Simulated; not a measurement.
## Ta_Al (−1) in a 54-atom cell of AlN (F-43m)

Wanted: the geometry of Ta_Al at charge −1 in AlN (F-43m), and the states that it brings. We take a cell of 54 host atoms with 1 Al taken out and 1 Ta put in.

Calculated with an electronic-structure code; plane-wave PAW DFT, r2SCAN; relaxation and single points of a defect supercell at fixed charge in a uniform background.

### 1. The starting structure

The cell holds 54 atoms: 26 Al, 27 N and 1 Ta. Cell: a = 9.269 Å, b = 9.269 Å, c = 9.269 Å, α = 60.0°, β = 60.0°, γ = 60.0°. It derives from AlN (space group F-43m). Nearest the centre at fractional (0.333, 0.667, 0.667): Ta35 at 0.00 Å, N34 at 1.89 Å, N30 at 1.89 Å, N18 at 1.89 Å, N36 at 1.89 Å, Al23 at 3.09 Å, Al31 at 3.09 Å, Al5 at 3.09 Å. The cell carries charge −1.

Coordinates:

```xyz
54
Lattice="0.0000 6.5542 6.5542 6.5542 0.0000 6.5542 6.5542 6.5542 0.0000" Properties=species:S:1:pos:R:3 pbc="T T T"
Al    0.0000    0.0000    0.0000
N     1.0924    1.0924    1.0924
Al    2.1847    2.1847    0.0000
N     3.2771    3.2771    1.0924
Al    4.3695    4.3695    0.0000
N     5.4618    5.4618    1.0924
Al    2.1847    0.0000    2.1847
N     3.2771    1.0924    3.2771
Al    4.3695    2.1847    2.1847
N     5.4618    3.2771    3.2771
Al    6.5542    4.3695    2.1847
N     7.6466    5.4618    3.2771
Al    4.3695    0.0000    4.3695
N     5.4618    1.0924    5.4618
Al    6.5542    2.1847    4.3695
N     7.6466    3.2771    5.4618
Al    8.7389    4.3695    4.3695
N     9.8313    5.4618    5.4618
Al    0.0000    2.1847    2.1847
N     1.0924    3.2771    3.2771
Al    2.1847    4.3695    2.1847
N     3.2771    5.4618    3.2771
Al    4.3695    6.5542    2.1847
N     5.4618    7.6466    3.2771
Al    2.1847    2.1847    4.3695
N     3.2771    3.2771    5.4618
Al    4.3695    4.3695    4.3695
N     5.4618    5.4618    5.4618
Al    6.5542    6.5542    4.3695
N     7.6466    7.6466    5.4618
Al    4.3695    2.1847    6.5542
N     5.4618    3.2771    7.6466
Al    6.5542    4.3695    6.5542
N     7.6466    5.4618    7.6466
Ta    8.7389    6.5542    6.5542
N     9.8313    7.6466    7.6466
Al    0.0000    4.3695    4.3695
N     1.0924    5.4618    5.4618
Al    2.1847    6.5542    4.3695
N     3.2771    7.6466    5.4618
Al    4.3695    8.7389    4.3695
N     5.4618    9.8313    5.4618
Al    2.1847    4.3695    6.5542
N     3.2771    5.4618    7.6466
Al    4.3695    6.5542    6.5542
N     5.4618    7.6466    7.6466
Al    6.5542    8.7389    6.5542
N     7.6466    9.8313    7.6466
Al    4.3695    4.3695    8.7389
N     5.4618    5.4618    9.8313
Al    6.5542    6.5542    8.7389
N     7.6466    7.6466    9.8313
Al    8.7389    8.7389    8.7389
N     9.8313    9.8313    9.8313
```

Screening for the image-charge correction: ε∞ = 4.64, ε0 = 8.51, computed on the host (DFPT, PBEsol, on the r2SCAN cell), and a cell off the functional's own equilibrium shifts the ionic part.

The cell's shortest repeat is 9.3 Å.

Spin is on, and the cell's moment is fixed at 1 μB.

### 2. Geometry, r2SCAN

Random displacements of about 0.05 Å break the site symmetry at the start, so that the relaxation can reach a distorted minimum if there is one. Forces are taken at one point at (¼, ¼, ¼). The cell holds 1 electron more than the neutral one, with a uniform background that keeps it neutral on the whole. The electron count is odd, so at least one spin is unpaired; this run locks the moment at 1 μB.

The input, qm1_M1.relax/input.yaml:

```yaml
crystal:
  lattice:
    - [0.0, 2.18472995, 2.18472995]
    - [2.18472995, 0.0, 2.18472995]
    - [2.18472995, 2.18472995, 0.0]
  atoms:
    - { symbol: Al, position: [0.0, 0.0, 0.0] }
    - { symbol: "N", position: [0.25, 0.25, 0.25] }
  supercell: [3, 3, 3]
  defects: [{ substitution: { at: 34, symbol: Ta } }]
total_charge: -1
basis:
  ecutwfc: 500
  xc_grid: 2
hamiltonian:
  xc: r2scan
  pseudopotentials: { kind: paw, paw: { folder: soft_1 } }
kpoints:
  mp_grid: { grid: [1, 1, 1], shift: [0.25, 0.25, 0.25] }
magnetization:
  spin_polarized: true
  initial_magnetization: 1
  spin_locking: { lock_magnetization: hard }
scf:
  occupations: { method: fixed }
  max_iter: 60
output:
  forces: true
  charged_corrections: { epsilon: 4.64, static_epsilon: 8.51 }
relax:
  f_tol: 0.02
  max_steps: 80
  random_displacement: { amplitude: 0.05, seed: 9311 }
checkpoint:
  write: "../qm1_M1.relax.run"
  compress: false
  write_wavefunctions: true
  write_every: 100000
```

On the command line:

```
dft run input.yaml --threads 4 --pin off --max-ram 7536MiB --backend cpu --events-out ev --progress --plain --runs-dir out
```

Numbers of over 12 decimals in the logs are rounded to 6 here.

What it wrote:

```text
[... repeated set-up lines and file paths are left out, and long positions are rounded to six places ...]
Warning: This run holds its total moment fixed (magnetization.spin_locking.lock_magnetization: hard) and mixes its density by anderson or broyden (scf.mixing.algorithm, typed or taken by auto). [...]
Engine: dft, aarch64-unknown-linux-gnu
Pseudopotentials: kind: paw
Pseudopotential: Al, paw, valence charge 3, recommended cutoff 500 eV (meta_gga), soft_1/Al.paw
Pseudopotential: N, paw, valence charge 5, recommended cutoff 500 eV (meta_gga), soft_1/N.paw
Pseudopotential: Ta, paw, valence charge 13, recommended cutoff 500 eV (meta_gga), soft_1/Ta.paw
Functional definition: r2SCAN
  parameter k0 = 0.174
  parameter k1 = 0.065
  parameter a1 = 4.9479
  exchange = r2scan_x(k0 = k0, k1 = k1, a1 = a1)
  correlation = r2scan_c
Crystal: 54 atoms, lattice volume = 563.102 Å³
Basis set: ecut = 500 eV, 14331 PW (Γ), exchange–correlation on 144×144×144 points (8 copies of the dense FFT grid, shifted against one another)
Bands: 168, of which v1, the nominal top of the filled ones, is band 114 counted from 1 (113 counted from 0)
Symmetry: 1 space group operations
k-points: 1
Non-local potential: Al, projectors of the file, l = 0: 2, l = 1: 2, l = 2: 1
Non-local potential: N, projectors of the file, l = 0: 2, l = 1: 2, l = 2: 1
Non-local potential: Ta, projectors of the file, l = 0: 3, l = 1: 2, l = 2: 2, l = 3: 1
PAW form: soft (Blöchl's): semilocal exchange-correlation on the pseudo side does not see the compensation charge
PAW frozen core: Al, regenerated for the run's functional (the file was generated under x = pbe(κ = 0.804, μ = 0.219515), c = pbe(β = 0.066725))
PAW frozen core: N, regenerated for the run's functional (the file was generated under x = pbe(κ = 0.804, μ = 0.219515), c = pbe(β = 0.066725))
PAW frozen core: Ta, regenerated for the run's functional (the file was generated under x = pbe(κ = 0.804, μ = 0.219515), c = pbe(β = 0.066725))
PAW one-centre angular grid: Al, 302 points (default); XC on 160 Gauss nodes
PAW one-centre angular grid: N, 302 points (default); XC on 160 Gauss nodes
PAW one-centre angular grid: Ta, 590 points (default); XC on 160 Gauss nodes
Initial density: superposition of atomic densities (chi_scale 0.1, normalization cell, long waves kept (reshape's long-wave potential 0.21 eV rms))
Starting moments: Σ|m| = 1 μB on 54 of 54 sites
Initial wavefunctions: pseudopotential atomic-orbital guess
Functional: x = r2scan, c = r2scan; τ floored in thin density (d = 2e-4 eV/Å³)
SCF iter   1: F=—  HF=-34477.967293 eV  |F-HF|=—  |Δ(HF+E_count)|=         —  Δρ=6.60e-2 (↑6.60e-2 ↓6.53e-2)  dr2=1.31e2  dr2_τ=3.74e0  dr2_m=2.17e-1  M=1.000 μB ∫|m|=1.008 μB  β_m=1.20  ethr=3.10e-3  ⟨swp⟩=4.0  Hψ=1088  notcnv=0  defer=100
preconditioner: auto → Resta (q_TF=auto, 2.345 Å⁻¹)  ε∞=3.4  [insulator: Δε(μ)=0.098 eV  Ē_g=14.900 eV  n_scr=112 (ndim 8)  ℏωp=23.2 eV  f_vac=0.000  ε∞_Penn≈3.4]
spin=Collinear: Resta preconditioning applied to the charge; magnetization (m = ρ↑ − ρ↓) channel mixes plain (no charge-response kernel on spin).
SCF iter   2: F=—  HF=-34454.041441 eV  |F-HF|=—  |Δ(HF+E_count)|=    2.39e1  Δρ=3.48e-2 (↑3.43e-2 ↓3.48e-2)  dr2=3.37e1  dr2_τ=3.22e-1  dr2_m=3.00e-2  M=1.000 μB ∫|m|=1.364 μB  β_m=1.20  ethr=3.10e-3  ⟨swp⟩=3.0  Hψ=598  notcnv=0  defer=100  κ⁻¹=1.0e0(r=1)
SCF iter   3: F=—  HF=-34450.722569 eV  |F-HF|=—  |Δ(HF+E_count)|=    3.32e0  Δρ=1.79e-2 (↑1.79e-2 ↓1.77e-2)  dr2=4.80e0  dr2_τ=7.29e-2  dr2_m=2.20e-2  M=1.000 μB ∫|m|=1.953 μB  β_m=1.20  ethr=3.10e-3  ⟨swp⟩=3.5  Hψ=533  notcnv=0  defer=102  κ⁻¹=8.1e-2(r=2)
SCF iter   4: F=—  HF=-34451.220030 eV  |F-HF|=—  |Δ(HF+E_count)|=   4.97e-1  Δρ=1.21e-2 (↑1.21e-2 ↓1.21e-2)  dr2=1.75e0  dr2_τ=2.45e-2  dr2_m=2.80e-3  M=1.000 μB ∫|m|=2.249 μB  β_m=1.20  ethr=2.12e-3  ⟨swp⟩=2.5  Hψ=418  notcnv=0  defer=102  κ⁻¹=8.8e-3(r=3)
SCF iter   5: F=—  HF=-34451.400858 eV  |F-HF|=—  |Δ(HF+E_count)|=   1.81e-1  Δρ=4.12e-3 (↑4.12e-3 ↓3.83e-3)  dr2=2.87e-1  dr2_τ=3.30e-3  dr2_m=3.93e-3  M=1.000 μB ∫|m|=2.402 μB  β_m=1.20  ethr=7.71e-4  ⟨swp⟩=3.0  Hψ=422  notcnv=0  defer=104  κ⁻¹=1.2e-3(r=4)
SCF iter   6: F=—  HF=-34451.427209 eV  |F-HF|=—  |Δ(HF+E_count)|=   2.64e-2  Δρ=1.81e-3 (↑1.79e-3 ↓1.81e-3)  dr2=7.66e-2  dr2_τ=7.62e-4  dr2_m=7.26e-4  M=1.000 μB ∫|m|=2.288 μB  β_m=1.20  ethr=1.26e-4  ⟨swp⟩=3.0  Hψ=507  notcnv=0  defer=103  κ⁻¹=8.0e-4(r=5)
SCF iter   7: F=—  HF=-34451.444446 eV  |F-HF|=—  |Δ(HF+E_count)|=   1.72e-2  Δρ=1.10e-3 (↑1.10e-3 ↓8.20e-4)  dr2=2.26e-2  dr2_τ=3.38e-4  dr2_m=1.00e-3  M=1.000 μB ∫|m|=2.230 μB  β_m=1.20  ethr=3.37e-5  ⟨swp⟩=3.0  Hψ=474  notcnv=0  defer=105  κ⁻¹=1.3e-4(r=6)
SCF iter   8: F=—  HF=-34451.450127 eV  |F-HF|=—  |Δ(HF+E_count)|=   5.68e-3  Δρ=8.63e-4 (↑8.63e-4 ↓7.41e-4)  dr2=1.12e-2  dr2_τ=9.81e-5  dr2_m=6.70e-4  M=1.000 μB ∫|m|=2.244 μB  β_m=1.20  ethr=9.97e-6  ⟨swp⟩=3.0  Hψ=531  notcnv=0  defer=105  κ⁻¹=5.3e-5(r=7)
SCF iter   9: F=—  HF=-34451.467138 eV  |F-HF|=—  |Δ(HF+E_count)|=   1.70e-2  Δρ=1.17e-3 (↑1.17e-3 ↓6.24e-4)  dr2=1.59e-2  dr2_τ=9.46e-5  dr2_m=1.62e-3  M=1.000 μB ∫|m|=2.281 μB  β_m=1.20  ethr=4.95e-6  ⟨swp⟩=3.5  Hψ=480  notcnv=0  defer=105  κ⁻¹=1.2e-5(r=8)
SCF iter  10: F=—  HF=-34451.457580 eV  |F-HF|=—  |Δ(HF+E_count)|=   9.56e-3  Δρ=9.30e-4 (↑9.30e-4 ↓5.66e-4)  dr2=1.04e-2  dr2_τ=6.77e-5  dr2_m=1.06e-3  M=1.000 μB ∫|m|=2.260 μB  β_m=1.20  ethr=4.95e-6  ⟨swp⟩=3.0  Hψ=472  notcnv=0  defer=105  κ⁻¹=1.1e-5(r=8)
SCF iter  11: F=—  HF=-34451.443793 eV  |F-HF|=—  |Δ(HF+E_count)|=   1.38e-2  Δρ=6.37e-4 (↑6.37e-4 ↓2.82e-4)  dr2=6.39e-3  dr2_τ=4.24e-5  dr2_m=3.97e-4  M=1.000 μB ∫|m|=2.245 μB  β_m=1.20  ethr=4.57e-6  ⟨swp⟩=4.0  Hψ=481  notcnv=0  defer=105  κ⁻¹=7.3e-5(r=8)
SCF iter  12: F=—  HF=-34451.440023 eV  |F-HF|=—  |Δ(HF+E_count)|=   3.77e-3  Δρ=6.17e-4 (↑6.17e-4 ↓4.55e-4)  dr2=1.28e-2  dr2_τ=3.87e-5  dr2_m=2.99e-4  M=1.000 μB ∫|m|=2.278 μB  β_m=1.20  ethr=2.82e-6  ⟨swp⟩=3.0  Hψ=579  notcnv=0  defer=105  κ⁻¹=5.3e-5(r=8)
SCF iter  13: F=—  HF=-34451.440561 eV  |F-HF|=—  |Δ(HF+E_count)|=   5.39e-4  Δρ=6.94e-4 (↑6.94e-4 ↓4.63e-4)  dr2=1.47e-2  dr2_τ=5.41e-5  dr2_m=4.23e-4  M=1.000 μB ∫|m|=2.277 μB  β_m=1.20  ethr=2.82e-6  ⟨swp⟩=2.0  Hψ=249  notcnv=0  defer=105  κ⁻¹=1.9e-4(r=8)
SCF iter  14: F=—  HF=-34451.440669 eV  |F-HF|=—  |Δ(HF+E_count)|=   1.08e-4  Δρ=7.51e-4 (↑7.51e-4 ↓5.35e-4)  dr2=1.86e-2  dr2_τ=6.54e-5  dr2_m=5.15e-4  M=1.000 μB ∫|m|=2.281 μB  β_m=1.20  ethr=2.82e-6  ⟨swp⟩=1.5  Hψ=243  notcnv=0  defer=105  κ⁻¹=1.4e-3(r=7)
[...]
SCF iter   1: F=—  HF=-34454.661146 eV  |F-HF|=—  |Δ(HF+E_count)|=         —  Δρ=8.40e-5 (↑8.40e-5 ↓8.11e-5)  dr2=1.34e-4  dr2_τ=1.30e-4  dr2_m=4.21e-6  M=1.000 μB ∫|m|=2.502 μB  β_m=1.20  ethr=8.04e-7  ⟨swp⟩=4.0  Hψ=659  notcnv=0  defer=105
SCF iter   2: F=—  HF=-34454.661200 eV  |F-HF|=—  |Δ(HF+E_count)|=   5.43e-5  Δρ=5.99e-5 (↑5.99e-5 ↓5.85e-5)  dr2=7.01e-5  dr2_τ=3.68e-7  dr2_m=3.07e-7  M=1.000 μB ∫|m|=2.502 μB  β_m=1.20  ethr=5.89e-8  ⟨swp⟩=2.0  Hψ=579  notcnv=0  defer=94  κ⁻¹=1.0e0(r=1)
SCF iter   3: F=—  HF=-34454.660931 eV  |F-HF|=—  |Δ(HF+E_count)|=   2.69e-4  Δρ=3.42e-5 (↑3.31e-5 ↓3.42e-5)  dr2=2.05e-5  dr2_τ=1.54e-7  dr2_m=2.97e-8  M=1.000 μB ∫|m|=2.502 μB  β_m=1.20  ethr=3.09e-8  ⟨swp⟩=2.0  Hψ=464  notcnv=0  defer=94  κ⁻¹=1.2e-1(r=2)
SCF iter   4: F=—  HF=-34454.660930 eV  |F-HF|=—  |Δ(HF+E_count)|=   6.70e-7  Δρ=1.38e-5 (↑1.29e-5 ↓1.38e-5)  dr2=3.05e-6  dr2_τ=3.26e-8  dr2_m=4.68e-8  M=1.000 μB ∫|m|=2.502 μB  β_m=1.20  ethr=9.04e-9  ⟨swp⟩=2.0  Hψ=435  notcnv=0  defer=94  κ⁻¹=7.5e-3(r=3)
SCF iter   5: F=—  HF=-34454.660931 eV  |F-HF|=—  |Δ(HF+E_count)|=   7.10e-7  Δρ=5.09e-6 (↑5.09e-6 ↓4.90e-6)  dr2=4.13e-7  dr2_τ=5.15e-9  dr2_m=8.51e-9  M=1.000 μB ∫|m|=2.502 μB  β_m=1.20  ethr=1.34e-9  ⟨swp⟩=2.0  Hψ=469  notcnv=0  defer=94  κ⁻¹=8.6e-4(r=4)
SCF iter   6: F=—  HF=-34454.660931 eV  |F-HF|=—  |Δ(HF+E_count)|=   1.13e-7  Δρ=2.92e-6 (↑2.92e-6 ↓2.79e-6)  dr2=1.48e-7  dr2_τ=1.10e-9  dr2_m=8.04e-10  M=1.000 μB ∫|m|=2.502 μB  β_m=1.20  ethr=4.41e-11  ⟨swp⟩=3.5  Hψ=800  notcnv=0  κ⁻¹=3.2e-4(r=5)
SCF iter   7: F=-34454.660931 eV  HF=-34454.660931 eV  |F-HF|=7.20e-9  |Δ(HF+E_count)|=   3.39e-8  Δρ=1.27e-6 (↑1.11e-6 ↓1.27e-6)  dr2=2.11e-8  dr2_τ=4.19e-10  dr2_m=8.96e-10  M=1.000 μB ∫|m|=2.502 μB  ethr=4.41e-11  ⟨swp⟩=3.0  Hψ=798  notcnv=0
SCF 11 converged in 7 iterations: F = -34454.660931 eV  dr2 = 2.11e-8
relax step  11: F+E_penalty+E_count = -34454.66093129 eV  Δ(F+E_penalty+E_count) = -1.211e-5 eV  max|allowed force component| = 1.184e-2 eV/Å  Δτ_max = 0.0021 Å  (7 SCF iters, accepted)
NSCF: frozen V_eff on 1 k-points
the band table was solved once a step of the walk had ended and its energy, with any forces and stress, was formed, with the checks that follow a solve (1946 applications of the Hamiltonian). They found nothing against the state; [...]
iter 1 solved again at ethr=9.28e-12 eV; its pass at ethr=3.10e-3 eV (dr2=2.11e-8 eV) is discarded
SCF iter   1: F=—  HF=-34454.660931 eV  |F-HF|=—  |Δ(HF+E_count)|=         —  Δρ=1.27e-6 (↑1.11e-6 ↓1.27e-6)  dr2=2.11e-8  dr2_τ=4.20e-10  dr2_m=8.96e-10  M=1.000 μB ∫|m|=2.502 μB  β_m=1.20  ethr=9.28e-12  ⟨swp⟩=1.0  Hψ=940  notcnv=0
SCF iter   2: F=-34454.660931 eV  HF=-34454.660931 eV  |F-HF|=3.68e-9  |Δ(HF+E_count)|=   7.05e-9  Δρ=8.38e-7 (↑7.88e-7 ↓8.38e-7)  dr2=1.11e-8  dr2_τ=1.05e-10  dr2_m=1.07e-10  M=1.000 μB ∫|m|=2.502 μB  ethr=9.28e-12  ⟨swp⟩=3.0  Hψ=794  notcnv=0
SCF 12 converged in 2 iterations: F = -34454.660931 eV  dr2 = 1.11e-8
NSCF: frozen V_eff on 1 k-points
the band table was solved once a step of the walk had ended and its energy, with any forces and stress, was formed, with the checks that follow a solve (1306 applications of the Hamiltonian). They found nothing against the state; [...]
SCF converged after 2 iterations
Stability not checked: this state was not tested for a lower state beside it, because the mixer in use, unlike msr1, does not test its closes by its own steps (another_mixer; see scf.mixing.algorithm and scf.lower_state_search)
Magnetization: 1.0000 μB (114.0000 up, 113.0000 down)
Absolute magnetization: 2.5209 μB (∫|ρ↑−ρ↓|, with the PAW one-centre terms)
Spin contamination: 0.9509 ħ² per cell (⟨S²⟩ above its minimum at these occupations)
Per-site moments (μB) at R_I (Å): [(0.00139924, 0.776236), (0.000566577, 0.775544), (-0.000185772, 0.774968), [... 51 left out ...]
Free energy (F): -34454.660931 eV
Harris-Foulkes:  -34454.660931 eV  (|F-HF|=3.68e-9)
Internal energy: -34454.660931 eV  (E = F + TS)
E sigma→0 (E₀):  -34454.660931 eV
Fermi energy:    10.481153 (↑ 10.451261, ↓ 10.481153) eV
--- Per-component energies (eV) ---
  E_band       = 146.709191
  E_kinetic    = 4664.247684
  E_local      = -6820.501589  (includes V_loc(G=0)·N_el)
  E_nonlocal   = 1160.782289
  E_hartree    = 2578.176121
  E_xc         = -2882.091201
  E_vxc        = -3427.466781  (∫ρ·V_xc dr)
  E_paw        = -24195.707255  (= ΣΔE_a)
  E_vpaw       = -768.882358  (= ΣTr[D̂ρ^β])
  E_aug_tail   = -0.000149  (compensation charges beyond the density's cutoff)
  E_vtau       = 182.178343  (kinetic-family band-sum trace: ∫τ·v_τ [+ j·A + Jᵃ·Aᵃ] dr)
  E_ewald      = -8956.449233
  E_core_change = -3.117598  (= ΣΔE_core)
  E_smearing   = -0.000000  (= −TS)
  E_closure    = -0.000000  (closes the sum)
  E_deformation_potential = -17.625082  (in the stress; not in F)
  Σ components = -34454.660931   (vs F -34454.660931, Δ=0.00e0)
--- Forces (eV/Å), atoms counted from 1 ---
  atom   1  Al    -0.00371942    -0.00313790    -0.00225913
  atom   2  N      0.00520990     0.00228048     0.00198189
  [... 2 atoms left out ...]
  atom   5  Al    -0.00298821     0.00125017    -0.00264183
  [... 7 atoms left out ...]
  atom  13  Al     0.00465517     0.00037091    -0.01112981
  [... 4 atoms left out ...]
  atom  18  N     -0.00080043     0.00987160    -0.00047217
  [... 4 atoms left out ...]
  atom  23  Al    -0.00845505     0.00260190    -0.00388130
  [... 6 atoms left out ...]
  atom  30  N      0.00361870    -0.00811050     0.00003534
  atom  31  Al    -0.00229436     0.00051210    -0.00928640
  [... 2 atoms left out ...]
  atom  34  N      0.00421192    -0.00400582     0.00268826
  atom  35  Ta    -0.00071096    -0.00883141     0.00239953
  atom  36  N      0.00780260    -0.00282590     0.00523085
  [... 16 atoms left out ...]
  atom  53  Al    -0.00004707    -0.00254802     0.00203836
  [... 1 atom left out ...]
  max |Σ_I F_I| component: 1.64e-2 eV/Å
--- Charged-cell corrections in eV (Makov–Payne, q = -1.000 e, ε = 8.510) ---
  F (periodic)     = -34454.660931  (uncorrected; the corrections below are reported, never added to it)
  E_corr1          = +0.295917  (monopole, q²α_M/2εL)
  F Makov-Payne    = -34454.365015  (F + E_corr1; no measured alignment; for a localised charge, not one spread in a band: unchecked)
  no potential alignment in this run, which stands beside a crystal: run the host's input off dft write-host-input, and read the two finished runs by dft place-levels (neither reads a slab, a wire or a sheet, whose cell leaves a vacuum)
--- Band table (eV) ---
  k-point 0 ↑: bands = ["-60.1909", "-26.4736", "-26.2358", "-26.0358", [... 160 left out ...] "18.4060", "18.5300", "18.5525", "18.6524"]
  k-point 0 ↓: bands = ["-60.0139", "-26.3351", "-25.9522", "-25.6880", [... 160 left out ...] "18.4490", "18.5363", "18.6030", "18.6854"]
--- Relaxed structure (11 steps of the walk, 10 accepted, 0 SCFs on fresh bases) ---
  F+E_penalty+E_count = -34454.66093129 eV   max|allowed force component| = 1.184e-2 eV/Å
  atoms:
    - { symbol: Al, position: [-0.000576, 0.001576, -0.000340] }
    - { symbol: N, position: [0.083311, 0.084122, 0.082210] }
    [... 2 atoms left out ...]
    - { symbol: Al, position: [-0.000661, 0.009716, 0.661211] }
    [... 7 atoms left out ...]
    - { symbol: Al, position: [-0.000545, 0.663186, 0.007648] }
    [... 4 atoms left out ...]
    - { symbol: N, position: [0.047486, 0.763675, 0.761574] }
    [... 4 atoms left out ...]
    - { symbol: Al, position: [0.333041, -3.528970250699093e-5, 0.662155] }
    [... 6 atoms left out ...]
    - { symbol: N, position: [0.429198, 0.401888, 0.750089] }
    - { symbol: Al, position: [0.333089, 0.664087, -0.001953] }
    [... 2 atoms left out ...]
    - { symbol: N, position: [0.429102, 0.751938, 0.400135] }
    - { symbol: Ta, position: [0.299292, 0.678808, 0.677080] }
    - { symbol: N, position: [0.427067, 0.753302, 0.751471] }
    [... 16 atoms left out ...]
    - { symbol: Al, position: [0.669667, 0.667002, 0.665220] }
    [... 1 atom left out ...]
```

The job ended after 4.4 min (4 threads of Arm Neoverse V1, shared host; peak memory 1.9 GiB).

Relaxation path:

```csv
step,energy less that of the first step (eV),largest force component (eV/Å)
1,0.0000,3.3668
2,-2.1661,1.3789
3,-2.8964,0.8554
4,-3.0087,0.6949
5,-2.9678,1.7651
6,-3.0864,0.6269
7,-3.1214,0.2683
8,-3.1288,0.1688
9,-3.1348,0.0421
10,-3.1351,0.0235
11,-3.1351,0.0118
```

Relaxation step 5 was tried and not accepted.

The atoms that moved most (Å, from the sites as typed, ahead of the random displacement, the mean shift of all atoms taken out):

```csv
atom,dx,dy,dz,length
N18,0.165,-0.150,-0.149,0.268
Ta35,0.147,-0.146,-0.147,0.254
N30,-0.097,0.091,-0.018,0.134
N34,-0.096,-0.018,0.091,0.133
N36,0.031,0.087,0.086,0.126
Al5,0.028,-0.031,0.056,0.070
Al13,0.027,0.055,-0.030,0.068
Al17,-0.053,-0.024,-0.023,0.062
```

The largest force component ends at 0.0118 eV/Å, within the tolerance of 0.02 eV/Å. The energy fell by 3.14 eV, counted from the randomly displaced start.

Neighbours of Ta35 at the end:

```csv
atom,distance (Å)
N18,1.906
N36,2.113
N30,2.117
N34,2.117
Al17,2.922
Al13,2.929
Al5,2.931
Al25,3.067
Al21,3.069
Al29,3.070
Al33,3.071
Al31,3.074
Al23,3.075
```

(Continued in part 2 of 2.)

[Logs are printed without paths, hosts, clocks, repeated set-up lines and the standing remarks that a program may print on its own settings, such as how far it seeks lower states.]

[Hosts, paths, dates, database ids (printed as entryN), source tags and the programs' standing remarks are cut or masked in the printed files.]

[A defect's name tells the site on which it was built; relaxed atoms can leave that site.]

[For some hosts the program warned that the k-mesh of the response run may be too coarse for force constants and the static dielectric constant; such warnings are not shown here.]
